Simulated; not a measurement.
## The substitutional impurity Br_C in SiC (F-43m) at charge +1

How does the lattice of SiC (F-43m) respond to Br_C at charge +1, and which states lie at the filling edge? The model is a cell of 54 host atoms with 1 C taken out and 1 Br put in.

Program: an electronic-structure code. Level of theory: plane-wave PAW DFT, r2SCAN; relaxation and single points of a defect supercell at fixed charge in a uniform background. Results are calculated unless marked as measured.

### 1. The starting structure

The cell holds 54 atoms: 27 Si, 26 C and 1 Br. Cell: a = 9.242 Å, b = 9.242 Å, c = 9.242 Å, α = 60.0°, β = 60.0°, γ = 60.0°. It derives from SiC (space group F-43m). Nearest the centre at fractional (0.417, 0.417, 0.417): Br28 at 0.00 Å, Si29 at 1.89 Å, Si33 at 1.89 Å, Si45 at 1.89 Å, Si27 at 1.89 Å, C46 at 3.08 Å, C34 at 3.08 Å, C16 at 3.08 Å. The cell carries charge +1.

Coordinates:

```xyz
54
Lattice="0.0000 6.5349 6.5349 6.5349 0.0000 6.5349 6.5349 6.5349 0.0000" Properties=species:S:1:pos:R:3 pbc="T T T"
Si    0.0000    0.0000    0.0000
C     1.0891    1.0891    1.0891
Si    2.1783    2.1783    0.0000
C     3.2674    3.2674    1.0891
Si    4.3566    4.3566    0.0000
C     5.4457    5.4457    1.0891
Si    2.1783    0.0000    2.1783
C     3.2674    1.0891    3.2674
Si    4.3566    2.1783    2.1783
C     5.4457    3.2674    3.2674
Si    6.5349    4.3566    2.1783
C     7.6240    5.4457    3.2674
Si    4.3566    0.0000    4.3566
C     5.4457    1.0891    5.4457
Si    6.5349    2.1783    4.3566
C     7.6240    3.2674    5.4457
Si    8.7132    4.3566    4.3566
C     9.8023    5.4457    5.4457
Si    0.0000    2.1783    2.1783
C     1.0891    3.2674    3.2674
Si    2.1783    4.3566    2.1783
C     3.2674    5.4457    3.2674
Si    4.3566    6.5349    2.1783
C     5.4457    7.6240    3.2674
Si    2.1783    2.1783    4.3566
C     3.2674    3.2674    5.4457
Si    4.3566    4.3566    4.3566
Br    5.4457    5.4457    5.4457
Si    6.5349    6.5349    4.3566
C     7.6240    7.6240    5.4457
Si    4.3566    2.1783    6.5349
C     5.4457    3.2674    7.6240
Si    6.5349    4.3566    6.5349
C     7.6240    5.4457    7.6240
Si    8.7132    6.5349    6.5349
C     9.8023    7.6240    7.6240
Si    0.0000    4.3566    4.3566
C     1.0891    5.4457    5.4457
Si    2.1783    6.5349    4.3566
C     3.2674    7.6240    5.4457
Si    4.3566    8.7132    4.3566
C     5.4457    9.8023    5.4457
Si    2.1783    4.3566    6.5349
C     3.2674    5.4457    7.6240
Si    4.3566    6.5349    6.5349
C     5.4457    7.6240    7.6240
Si    6.5349    8.7132    6.5349
C     7.6240    9.8023    7.6240
Si    4.3566    4.3566    8.7132
C     5.4457    5.4457    9.8023
Si    6.5349    6.5349    8.7132
C     7.6240    7.6240    9.8023
Si    8.7132    8.7132    8.7132
C     9.8023    9.8023    9.8023
```

Screening for the image-charge correction: ε∞ = 7.06, ε0 = 10.43, computed on the host (DFPT, PBEsol, on the r2SCAN cell), and a cell off the functional's own equilibrium shifts the ionic part.

The cell's shortest repeat is 9.2 Å.

The run is spin-polarised, with the moment locked to 2 μB.

### 2. Geometry, r2SCAN

Each atom starts 0.05 Å or so off its site in a random direction: a symmetric start keeps its symmetry, and would miss off-centre moves and Jahn–Teller distortions. Forces are taken on a 2×2×2 shifted mesh. The cell holds 1 electron fewer than the neutral one, with a uniform background that keeps it neutral on the whole. The moment is locked at 2 μB to get this spin state; other moments, where tried, are runs of their own.

Contents of qp1_M2.relax/input.yaml:

```yaml
crystal:
  lattice:
    - [0.0, 2.17829624, 2.17829624]
    - [2.17829624, 0.0, 2.17829624]
    - [2.17829624, 2.17829624, 0.0]
  atoms:
    - { symbol: Si, position: [0.0, 0.0, 0.0] }
    - { symbol: C, position: [0.25, 0.25, 0.25] }
  supercell: [3, 3, 3]
  defects: [{ substitution: { at: 27, symbol: Br } }]
total_charge: 1
basis:
  ecutwfc: 500
  xc_grid: 2
hamiltonian:
  xc: r2scan
  pseudopotentials: { kind: paw, paw: { folder: soft_1 } }
kpoints:
  mp_grid: { grid: [2, 2, 2], shift: [0.5, 0.5, 0.5] }
magnetization:
  spin_polarized: true
  initial_magnetization: 2
  spin_locking: { lock_magnetization: hard }
scf:
  occupations: { method: fixed }
  max_iter: 60
output:
  forces: true
  charged_corrections: { epsilon: 7.06, static_epsilon: 10.43 }
relax:
  f_tol: 0.02
  max_steps: 80
  random_displacement: { amplitude: 0.05, seed: 7297 }
checkpoint:
  write: "../qp1_M2.relax.run"
  compress: false
  write_wavefunctions: true
  write_every: 100000
```

Run with:

```sh
$ dft run input.yaml --threads 4 --pin off --max-ram 7536MiB --backend cpu --events-out ev --progress --plain --runs-dir out
```

Numbers of over 12 decimals in the logs are rounded to 6 here.

The log of the run:

```text
[... repeated set-up lines and file paths are left out, and long positions are rounded to six places ...]
Warning: This run holds its total moment fixed (magnetization.spin_locking.lock_magnetization: hard) and mixes its density by anderson or broyden (scf.mixing.algorithm, typed or taken by auto). [...]
Engine: dft, x86_64-unknown-linux-gnu
Pseudopotentials: kind: paw
Pseudopotential: Si, paw, valence charge 4, recommended cutoff 500 eV (meta_gga), soft_1/Si.paw
Pseudopotential: C, paw, valence charge 4, recommended cutoff 500 eV (meta_gga), soft_1/C.paw
Pseudopotential: Br, paw, valence charge 7, recommended cutoff 500 eV (meta_gga), soft_1/Br.paw
Functional definition: r2SCAN
  parameter k0 = 0.174
  parameter k1 = 0.065
  parameter a1 = 4.9479
  exchange = r2scan_x(k0 = k0, k1 = k1, a1 = a1)
  correlation = r2scan_c
Crystal: 54 atoms, lattice volume = 558.142 Å³
Basis set: ecut = 500 eV, 14163 PW (Γ), exchange–correlation on 144×144×144 points (8 copies of the dense FFT grid, shifted against one another)
Bands: 164, of which v1, the nominal top of the filled ones, is band 109 counted from 1 (108 counted from 0)
Symmetry: 1 space group operations
k-points: 4 of 8 (time reversal used)
Non-local potential: Si, projectors of the file, l = 0: 2, l = 1: 2, l = 2: 1
Non-local potential: C, projectors of the file, l = 0: 2, l = 1: 2, l = 2: 1
Non-local potential: Br, projectors of the file, l = 0: 2, l = 1: 2, l = 2: 2
PAW form: soft (Blöchl's): semilocal exchange-correlation on the pseudo side does not see the compensation charge
PAW frozen core: Si, regenerated for the run's functional (the file was generated under x = pbe(κ = 0.804, μ = 0.219515), c = pbe(β = 0.066725))
PAW frozen core: C, regenerated for the run's functional (the file was generated under x = pbe(κ = 0.804, μ = 0.219515), c = pbe(β = 0.066725))
PAW frozen core: Br, regenerated for the run's functional (the file was generated under x = pbe(κ = 0.804, μ = 0.219515), c = pbe(β = 0.066725))
PAW one-centre angular grid: Si, 302 points (default); XC on 160 Gauss nodes
PAW one-centre angular grid: C, 302 points (default); XC on 219 of its mesh's 2255 points in the sphere
PAW one-centre angular grid: Br, 302 points (default); XC on 160 Gauss nodes
Initial density: superposition of atomic densities (chi_scale 0.1, normalization cell, long waves kept (reshape's long-wave potential 0.18 eV rms))
Starting moments: Σ|m| = 2 μB on 54 of 54 sites
Initial wavefunctions: pseudopotential atomic-orbital guess
Functional: x = r2scan, c = r2scan; τ floored in thin density (d = 2e-4 eV/Å³)
SCF iter   1: F=—  HF=-26644.992530 eV  |F-HF|=—  |Δ(HF+E_count)|=         —  Δρ=7.59e-2 (↑7.36e-2 ↓7.59e-2)  dr2=1.87e2  dr2_τ=3.85e0  dr2_m=1.56e-2  M=2.000 μB ∫|m|=2.000 μB  β_m=1.20  ethr=3.10e-3  ⟨swp⟩=5.0  Hψ=4576  notcnv=0  defer=400
preconditioner: auto → Resta (q_TF=auto, 2.333 Å⁻¹)  ε∞=3.8  [insulator: Δε(μ)=0.012 eV  Ē_g=13.800 eV  n_scr=112 (ndim 8)  ℏωp=23.2 eV  f_vac=0.000  ε∞_Penn≈3.8]
spin=Collinear: Resta preconditioning applied to the charge; magnetization (m = ρ↑ − ρ↓) channel mixes plain (no charge-response kernel on spin).
SCF iter   2: F=—  HF=-26608.841166 eV  |F-HF|=—  |Δ(HF+E_count)|=    3.62e1  Δρ=4.34e-2 (↑4.30e-2 ↓4.34e-2)  dr2=6.00e1  dr2_τ=2.21e-1  dr2_m=1.68e-2  M=2.000 μB ∫|m|=2.025 μB  β_m=1.20  ethr=3.10e-3  ⟨swp⟩=4.0  Hψ=2433  notcnv=0  defer=418  κ⁻¹=1.0e0(r=1)
SCF iter   3: F=—  HF=-26597.116615 eV  |F-HF|=—  |Δ(HF+E_count)|=    1.17e1  Δρ=1.62e-2 (↑1.62e-2 ↓1.60e-2)  dr2=4.01e0  dr2_τ=2.30e-2  dr2_m=5.07e-3  M=2.000 μB ∫|m|=2.099 μB  β_m=1.20  ethr=3.10e-3  ⟨swp⟩=4.8  Hψ=2622  notcnv=0  defer=418  κ⁻¹=5.0e-2(r=2)
SCF iter   4: F=—  HF=-26597.506506 eV  |F-HF|=—  |Δ(HF+E_count)|=   3.90e-1  Δρ=1.14e-2 (↑1.13e-2 ↓1.14e-2)  dr2=1.85e0  dr2_τ=8.99e-3  dr2_m=2.66e-4  M=2.000 μB ∫|m|=2.074 μB  β_m=1.20  ethr=1.84e-3  ⟨swp⟩=2.1  Hψ=1427  notcnv=0  defer=423  κ⁻¹=3.5e-3(r=3)
SCF iter   5: F=—  HF=-26597.778499 eV  |F-HF|=—  |Δ(HF+E_count)|=   2.72e-1  Δρ=1.79e-3 (↑1.61e-3 ↓1.79e-3)  dr2=1.06e-1  dr2_τ=7.65e-4  dr2_m=1.48e-3  M=2.000 μB ∫|m|=2.070 μB  β_m=1.20  ethr=8.51e-4  ⟨swp⟩=3.2  Hψ=1566  notcnv=0  defer=424  κ⁻¹=1.6e-4(r=4)
SCF iter   6: F=—  HF=-26597.783313 eV  |F-HF|=—  |Δ(HF+E_count)|=   4.81e-3  Δρ=1.15e-3 (↑1.15e-3 ↓1.13e-3)  dr2=2.36e-2  dr2_τ=1.53e-4  dr2_m=4.82e-5  M=2.000 μB ∫|m|=2.070 μB  β_m=1.20  ethr=4.86e-5  ⟨swp⟩=4.0  Hψ=2035  notcnv=0  defer=424  κ⁻¹=1.2e-4(r=5)
SCF iter   7: F=—  HF=-26597.785362 eV  |F-HF|=—  |Δ(HF+E_count)|=   2.05e-3  Δρ=4.26e-4 (↑4.26e-4 ↓4.05e-4)  dr2=2.46e-3  dr2_τ=2.71e-5  dr2_m=4.39e-5  M=2.000 μB ∫|m|=2.068 μB  β_m=1.20  ethr=1.08e-5  ⟨swp⟩=3.5  Hψ=1585  notcnv=0  defer=424  κ⁻¹=1.7e-5(r=6)
SCF iter   8: F=—  HF=-26597.785868 eV  |F-HF|=—  |Δ(HF+E_count)|=   5.06e-4  Δρ=2.75e-4 (↑2.75e-4 ↓2.73e-4)  dr2=1.07e-3  dr2_τ=7.55e-6  dr2_m=4.63e-6  M=2.000 μB ∫|m|=2.068 μB  β_m=1.20  ethr=1.13e-6  ⟨swp⟩=2.5  Hψ=1939  notcnv=0  defer=424  κ⁻¹=2.5e-6(r=7)
SCF iter   9: F=—  HF=-26597.786212 eV  |F-HF|=—  |Δ(HF+E_count)|=   3.44e-4  Δρ=7.74e-5 (↑6.52e-5 ↓7.74e-5)  dr2=6.10e-5  dr2_τ=6.68e-7  dr2_m=3.45e-6  M=2.000 μB ∫|m|=2.068 μB  β_m=1.20  ethr=4.91e-7  ⟨swp⟩=2.1  Hψ=1692  notcnv=0  defer=424  κ⁻¹=4.7e-7(r=8)
SCF iter  10: F=—  HF=-26597.786262 eV  |F-HF|=—  |Δ(HF+E_count)|=   5.07e-5  Δρ=2.58e-5 (↑2.58e-5 ↓2.58e-5)  dr2=1.25e-5  dr2_τ=8.55e-8  dr2_m=2.74e-7  M=2.000 μB ∫|m|=2.068 μB  β_m=1.20  ethr=4.59e-9  ⟨swp⟩=4.6  Hψ=4103  notcnv=0  κ⁻¹=1.8e-7(r=8)
SCF iter  11: F=—  HF=-26597.786262 eV  |F-HF|=—  |Δ(HF+E_count)|=   1.11e-8  Δρ=1.36e-5 (↑1.35e-5 ↓1.36e-5)  dr2=3.41e-6  dr2_τ=1.79e-8  dr2_m=4.79e-8  M=2.000 μB ∫|m|=2.067 μB  β_m=1.20  ethr=4.59e-9  ⟨swp⟩=3.9  Hψ=3445  notcnv=0  κ⁻¹=1.0e-6(r=8)
SCF iter  12: F=-26597.786263 eV  HF=-26597.786263 eV  |F-HF|=9.79e-8  |Δ(HF+E_count)|=   1.93e-7  Δρ=5.54e-6 (↑5.53e-6 ↓5.54e-6)  dr2=5.27e-7  dr2_τ=5.34e-9  dr2_m=1.76e-8  M=2.000 μB ∫|m|=2.067 μB  ethr=1.57e-9  ⟨swp⟩=3.5  Hψ=3096  notcnv=0
SCF 1 converged in 12 iterations: F = -26597.786263 eV  dr2 = 5.27e-7
  greatest PAW one-centre occupation: 0.951 electrons in one spin orbital (limit 2), on the Br atom at site 27 (counted from 0), in its partial waves of l = 0
relax step   1: F+E_penalty+E_count = -26597.78626262 eV  Δ(F+E_penalty+E_count) = +0.000e0 eV  max|allowed force component| = 1.103e1 eV/Å  Δτ_max = 0.0000 Å  (12 SCF iters, dr2 threshold 1.00e-5 eV, accepted)
[... the SCF cycles and remarks between the steps are left out from here to the last step ...]
[...]
SCF iter   1: F=—  HF=-26611.156386 eV  |F-HF|=—  |Δ(HF+E_count)|=         —  Δρ=4.81e-5 (↑4.81e-5 ↓4.52e-5)  dr2=5.98e-5  dr2_τ=1.27e-5  dr2_m=1.53e-6  M=2.000 μB ∫|m|=2.103 μB  β_m=1.20  ethr=1.93e-7  ⟨swp⟩=5.0  Hψ=2643  notcnv=0  defer=424
SCF iter   2: F=—  HF=-26611.156170 eV  |F-HF|=—  |Δ(HF+E_count)|=   2.16e-4  Δρ=3.32e-5 (↑3.32e-5 ↓3.12e-5)  dr2=2.88e-5  dr2_τ=3.14e-8  dr2_m=9.45e-8  M=2.000 μB ∫|m|=2.103 μB  β_m=1.20  ethr=2.74e-8  ⟨swp⟩=2.0  Hψ=2229  notcnv=0  defer=424  κ⁻¹=1.0e0(r=1)
SCF iter   3: F=—  HF=-26611.156165 eV  |F-HF|=—  |Δ(HF+E_count)|=   5.26e-6  Δρ=1.77e-5 (↑1.62e-5 ↓1.77e-5)  dr2=6.38e-6  dr2_τ=1.20e-8  dr2_m=3.58e-8  M=2.000 μB ∫|m|=2.103 μB  β_m=1.20  ethr=1.32e-8  ⟨swp⟩=2.4  Hψ=1550  notcnv=0  defer=424  κ⁻¹=2.2e-1(r=2)
SCF iter   4: F=—  HF=-26611.156165 eV  |F-HF|=—  |Δ(HF+E_count)|=   1.54e-8  Δρ=6.32e-6 (↑6.21e-6 ↓6.32e-6)  dr2=8.00e-7  dr2_τ=2.70e-9  dr2_m=1.91e-8  M=2.000 μB ∫|m|=2.103 μB  β_m=1.20  ethr=2.93e-9  ⟨swp⟩=2.0  Hψ=1578  notcnv=0  defer=424  κ⁻¹=1.3e-2(r=3)
SCF iter   5: F=—  HF=-26611.156165 eV  |F-HF|=—  |Δ(HF+E_count)|=   1.86e-7  Δρ=3.81e-6 (↑3.75e-6 ↓3.81e-6)  dr2=3.00e-7  dr2_τ=8.27e-10  dr2_m=5.63e-10  M=2.000 μB ∫|m|=2.103 μB  β_m=1.20  ethr=3.67e-10  ⟨swp⟩=2.5  Hψ=1736  notcnv=0  defer=424  κ⁻¹=2.9e-3(r=4)
SCF iter   6: F=—  HF=-26611.156165 eV  |F-HF|=—  |Δ(HF+E_count)|=   7.55e-8  Δρ=1.32e-6 (↑1.29e-6 ↓1.32e-6)  dr2=2.77e-8  dr2_τ=1.34e-10  dr2_m=1.18e-9  M=2.000 μB ∫|m|=2.103 μB  β_m=1.20  ethr=4.59e-11  ⟨swp⟩=2.9  Hψ=4041  notcnv=0  κ⁻¹=3.7e-4(r=5)
SCF iter   7: F=-26611.156165 eV  HF=-26611.156165 eV  |F-HF|=9.97e-10  |Δ(HF+E_count)|=   1.02e-8  Δρ=8.25e-7 (↑8.25e-7 ↓8.14e-7)  dr2=1.35e-8  dr2_τ=4.43e-11  dr2_m=9.50e-11  M=2.000 μB ∫|m|=2.103 μB  ethr=1.27e-11  ⟨swp⟩=3.5  Hψ=3013  notcnv=0
SCF 9 converged in 7 iterations: F = -26611.156165 eV  dr2 = 1.35e-8
relax step   9: F+E_penalty+E_count = -26611.15616516 eV  Δ(F+E_penalty+E_count) = -1.321e-4 eV  max|allowed force component| = 8.140e-3 eV/Å  Δτ_max = 0.0027 Å  (7 SCF iters, accepted)
NSCF: frozen V_eff on 4 k-points
the band table was solved once a step of the walk had ended and its energy, with any forces and stress, was formed, with the checks that follow a solve (7769 applications of the Hamiltonian). They found nothing against the state; [...]
iter 1 solved again at ethr=6.20e-12 eV; its pass at ethr=3.10e-3 eV (dr2=1.35e-8 eV) is discarded
SCF iter   1: F=—  HF=-26611.156165 eV  |F-HF|=—  |Δ(HF+E_count)|=         —  Δρ=8.25e-7 (↑8.25e-7 ↓8.14e-7)  dr2=1.35e-8  dr2_τ=4.43e-11  dr2_m=9.58e-11  M=2.000 μB ∫|m|=2.103 μB  β_m=1.20  ethr=6.20e-12  ⟨swp⟩=1.0  Hψ=3656  notcnv=0
SCF iter   2: F=-26611.156165 eV  HF=-26611.156165 eV  |F-HF|=1.35e-9  |Δ(HF+E_count)|=   1.59e-9  Δρ=6.05e-7 (↑6.03e-7 ↓6.05e-7)  dr2=7.18e-9  dr2_τ=2.41e-11  dr2_m=3.55e-12  M=2.000 μB ∫|m|=2.103 μB  ethr=6.20e-12  ⟨swp⟩=2.5  Hψ=2224  notcnv=0
SCF 10 converged in 2 iterations: F = -26611.156165 eV  dr2 = 7.18e-9
NSCF: frozen V_eff on 4 k-points
the band table was solved once a step of the walk had ended and its energy, with any forces and stress, was formed, with the checks that follow a solve (4891 applications of the Hamiltonian). They found nothing against the state; [...]
SCF converged after 2 iterations
Stability not checked: this state was not tested for a lower state beside it, because the mixer in use, unlike msr1, does not test its closes by its own steps (another_mixer; see scf.mixing.algorithm and scf.lower_state_search)
Magnetization: 2.0000 μB (110.0000 up, 108.0000 down)
Absolute magnetization: 2.1058 μB (∫|ρ↑−ρ↓|, with the PAW one-centre terms)
Spin contamination: 0.0100 ħ² per cell (⟨S²⟩ above its minimum at these occupations)
Per-site moments (μB) at R_I (Å): [(0.00277696, 0.776610), (0.011235, 0.774173), (0.00647289, 0.772707), [... 51 left out ...]
Free energy (F): -26611.156165 eV
Harris-Foulkes:  -26611.156165 eV  (|F-HF|=1.35e-9)
Internal energy: -26611.156165 eV  (E = F + TS)
E sigma→0 (E₀):  -26611.156165 eV
Fermi energy:    11.705482 (↑ 11.819399, ↓ 9.483985) eV
--- Per-component energies (eV) ---
  E_band       = 730.709420
  E_kinetic    = 3669.481417
  E_local      = -2556.977113  (includes V_loc(G=0)·N_el)
  E_nonlocal   = 1218.577528
  E_hartree    = 868.140058
  E_xc         = -2875.724234
  E_vxc        = -3236.280562  (∫ρ·V_xc dr)
  E_paw        = -18973.588439  (= ΣΔE_a)
  E_vpaw       = -250.714100  (= ΣTr[D̂ρ^β])
  E_aug_tail   = 0.000389  (compensation charges beyond the density's cutoff)
  E_vtau       = 150.341721  (kinetic-family band-sum trace: ∫τ·v_τ [+ j·A + Jᵃ·Aᵃ] dr)
  E_ewald      = -7958.199763
  E_core_change = -2.866008  (= ΣΔE_core)
  E_smearing   = -0.000000  (= −TS)
  E_closure    = 0.000000  (closes the sum)
  E_deformation_potential = 18.354498  (in the stress; not in F)
  Σ components = -26611.156165   (vs F -26611.156165, Δ=0.00e0)
--- Forces (eV/Å), atoms counted from 1 ---
  atom   1  Si    -0.00017002     0.00026565     0.00028282
  atom   2  C     -0.00027144    -0.00071647     0.00030791
  [... 9 atoms left out ...]
  atom  12  C     -0.00123712     0.00077867     0.00108295
  [... 3 atoms left out ...]
  atom  16  C      0.00170339    -0.00112600    -0.00150706
  [... 10 atoms left out ...]
  atom  27  Si     0.00241971    -0.00014645    -0.00026281
  atom  28  Br     0.00389434     0.00227409     0.00117482
  atom  29  Si    -0.00240307    -0.00248619     0.00359654
  atom  30  C     -0.00025273     0.00086434    -0.00402070
  [... 2 atoms left out ...]
  atom  33  Si     0.00150463     0.00081416    -0.00172212
  atom  34  C      0.00370781    -0.00161798     0.00321075
  [... 10 atoms left out ...]
  atom  45  Si     0.00209882     0.00240707    -0.00075651
  atom  46  C     -0.00177480     0.00327201     0.00149509
  [... 8 atoms left out ...]
  max |Σ_I F_I| component: 2.54e-3 eV/Å
--- Charged-cell corrections in eV (Makov–Payne, q = +1.000 e, ε = 10.430) ---
  F (periodic)     = -26611.156165  (uncorrected; the corrections below are reported, never added to it)
  E_corr1          = +0.242156  (monopole, q²α_M/2εL)
  F Makov-Payne    = -26610.914009  (F + E_corr1; no measured alignment; for a localised charge, not one spread in a band: unchecked)
  no potential alignment in this run, which stands beside a crystal: run the host's input off dft write-host-input, and read the two finished runs by dft place-levels (neither reads a slab, a wire or a sheet, whose cell leaves a vacuum)
--- Band table (eV; the first three rows and the last of 8) ---
  k-point 0 ↑: bands = ["-9.0066", "-6.3691", "-5.4103", "-4.8937", [... 156 left out ...] "18.4265", "18.5374", "18.5543", "18.6349"]
  k-point 1 ↑: bands = ["-9.0010", "-6.1243", "-5.7163", "-5.3364", [... 156 left out ...] "18.2798", "18.3163", "18.3939", "18.5142"]
  [... further k-points left out ...]
--- Relaxed structure (9 steps of the walk, 9 accepted, 0 SCFs on fresh bases) ---
  F+E_penalty+E_count = -26611.15616516 eV   max|allowed force component| = 8.140e-3 eV/Å
  atoms:
    - { symbol: Si, position: [-0.000872, -0.000150, 2.716558952775604e-5] }
    - { symbol: C, position: [0.081451, 0.082177, 0.084872] }
    [... 9 atoms left out ...]
    - { symbol: C, position: [0.076468, 0.419675, 0.751042] }
    [... 3 atoms left out ...]
    - { symbol: C, position: [0.080170, 0.751764, 0.417304] }
    [... 10 atoms left out ...]
    - { symbol: Si, position: [0.307311, 0.308026, 0.307004] }
    - { symbol: Br, position: [0.411314, 0.412032, 0.421084] }
    - { symbol: Si, position: [0.308340, 0.309068, 0.741132] }
    - { symbol: C, position: [0.418542, 0.419271, 0.751271] }
    [... 2 atoms left out ...]
    - { symbol: Si, position: [0.317563, 0.715317, 0.316842] }
    - { symbol: C, position: [0.416765, 0.752503, 0.417008] }
    [... 10 atoms left out ...]
    - { symbol: Si, position: [0.714582, 0.318282, 0.316844] }
    - { symbol: C, position: [0.751781, 0.417488, 0.417004] }
    [... 8 atoms left out ...]
```

Elapsed: 4.5 min, on 4 threads of Intel Xeon Platinum 8375C at 2.90GHz (Ice Lake), shared host; peak memory 3.3 GiB.

The steps of the relaxation:

```csv
step,energy less that of the first step (eV),largest force component (eV/Å)
1,0.0000,11.0321
2,-8.7124,4.4248
3,-12.6810,1.9218
4,-13.2506,0.9455
5,-13.2593,0.8382
6,-13.3568,0.2698
7,-13.3682,0.1470
8,-13.3698,0.0247
9,-13.3699,0.0081
```

The atoms that moved most (Å, from the sites as typed, ahead of the random displacement, the mean shift of all atoms taken out):

| atom | dx | dy | dz | length |
| --- | --- | --- | --- | --- |
| Si27 | -0.339 | -0.339 | -0.329 | 0.581 |
| Si29 | 0.327 | 0.327 | -0.315 | 0.559 |
| Si33 | 0.209 | -0.208 | 0.221 | 0.368 |
| Si45 | -0.208 | 0.209 | 0.221 | 0.368 |
| Br28 | -0.003 | -0.003 | -0.059 | 0.059 |
| C26 | -0.023 | -0.023 | 0.039 | 0.050 |
| C10 | 0.038 | -0.025 | -0.021 | 0.050 |
| C22 | -0.025 | 0.038 | -0.021 | 0.050 |

The largest force component ends at 0.0081 eV/Å, within the tolerance of 0.02 eV/Å. The energy fell by 13.37 eV, counted from the randomly displaced start.

Neighbours of Br28 at the end:

```csv
atom,distance (Å)
Si45,2.289
Si33,2.289
Si29,2.416
Si27,2.431
C22,3.070
C10,3.070
C24,3.072
C12,3.073
C40,3.100
C16,3.101
C26,3.110
C30,3.120
```

[end of part 1 of 2]

[Logs are printed without paths, hosts, clocks, repeated set-up lines and the standing remarks that a program may print on its own settings, such as how far it seeks lower states.]

[Hosts, paths, dates, database ids (printed as entryN), source tags and the programs' standing remarks are cut or masked in the printed files.]

[A defect's name tells the site on which it was built; relaxed atoms can leave that site.]

[For some hosts the program warned that the k-mesh of the response run may be too coarse for force constants and the static dielectric constant; such warnings are not shown here.]
